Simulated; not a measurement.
# Direct or indirect: MgTe (F-43m)

```xyz
2
Lattice="0.0000 3.2320 3.2320 3.2320 0.0000 3.2320 3.2320 3.2320 0.0000" Properties=species:S:1:pos:R:3 pbc="T T T"
Te    1.6160    1.6160    1.6160
Mg    0.0000    0.0000    0.0000
```

Method: PBE, independent particles, without spin-orbit coupling, line width 0.1 eV (Gaussian). The band structure gives a fundamental gap of 2.42 eV. The spectrum of vertical transitions near the edge:

| E (eV) | Im ε, E ∥ xyz |
| --- | --- |
| 1.98 | 0.00 |
| 2.10 | 0.00 |
| 2.22 | 0.00 |
| 2.34 | 0.03 |
| 2.46 | 0.26 |
| 2.58 | 0.54 |
| 2.70 | 0.73 |
| 2.82 | 0.87 |
| 2.94 | 1.00 |
| 3.06 | 1.13 |
| 3.18 | 1.29 |
| 3.30 | 1.47 |
| 3.42 | 1.72 |
| 3.54 | 2.38 |
| 3.66 | 5.10 |

**Question.** Is the gap direct or indirect, and about where do vertical transitions set in?

**Answer.** Direct: the band path has its least direct gap at the fundamental one, 2.42 eV, and the curves rise from there. Lines are broadened by 0.1 eV, which spreads the edge.

Run times and hardware (PBE, MgTe, 2 atoms, k-mesh 6×6×6, cutoff 420 eV), all on 4 threads of Arm Neoverse V2, shared host:

| run | dense mesh | wall time |
| --- | --- | --- |
| SCF and bands | – | 1.4 s |
| SCF and optical response | 10×10×10 | 11 s |

[Logs are printed without paths, hosts, clocks, repeated set-up lines and the standing remarks that a program may print on its own settings, such as how far it seeks lower states.]
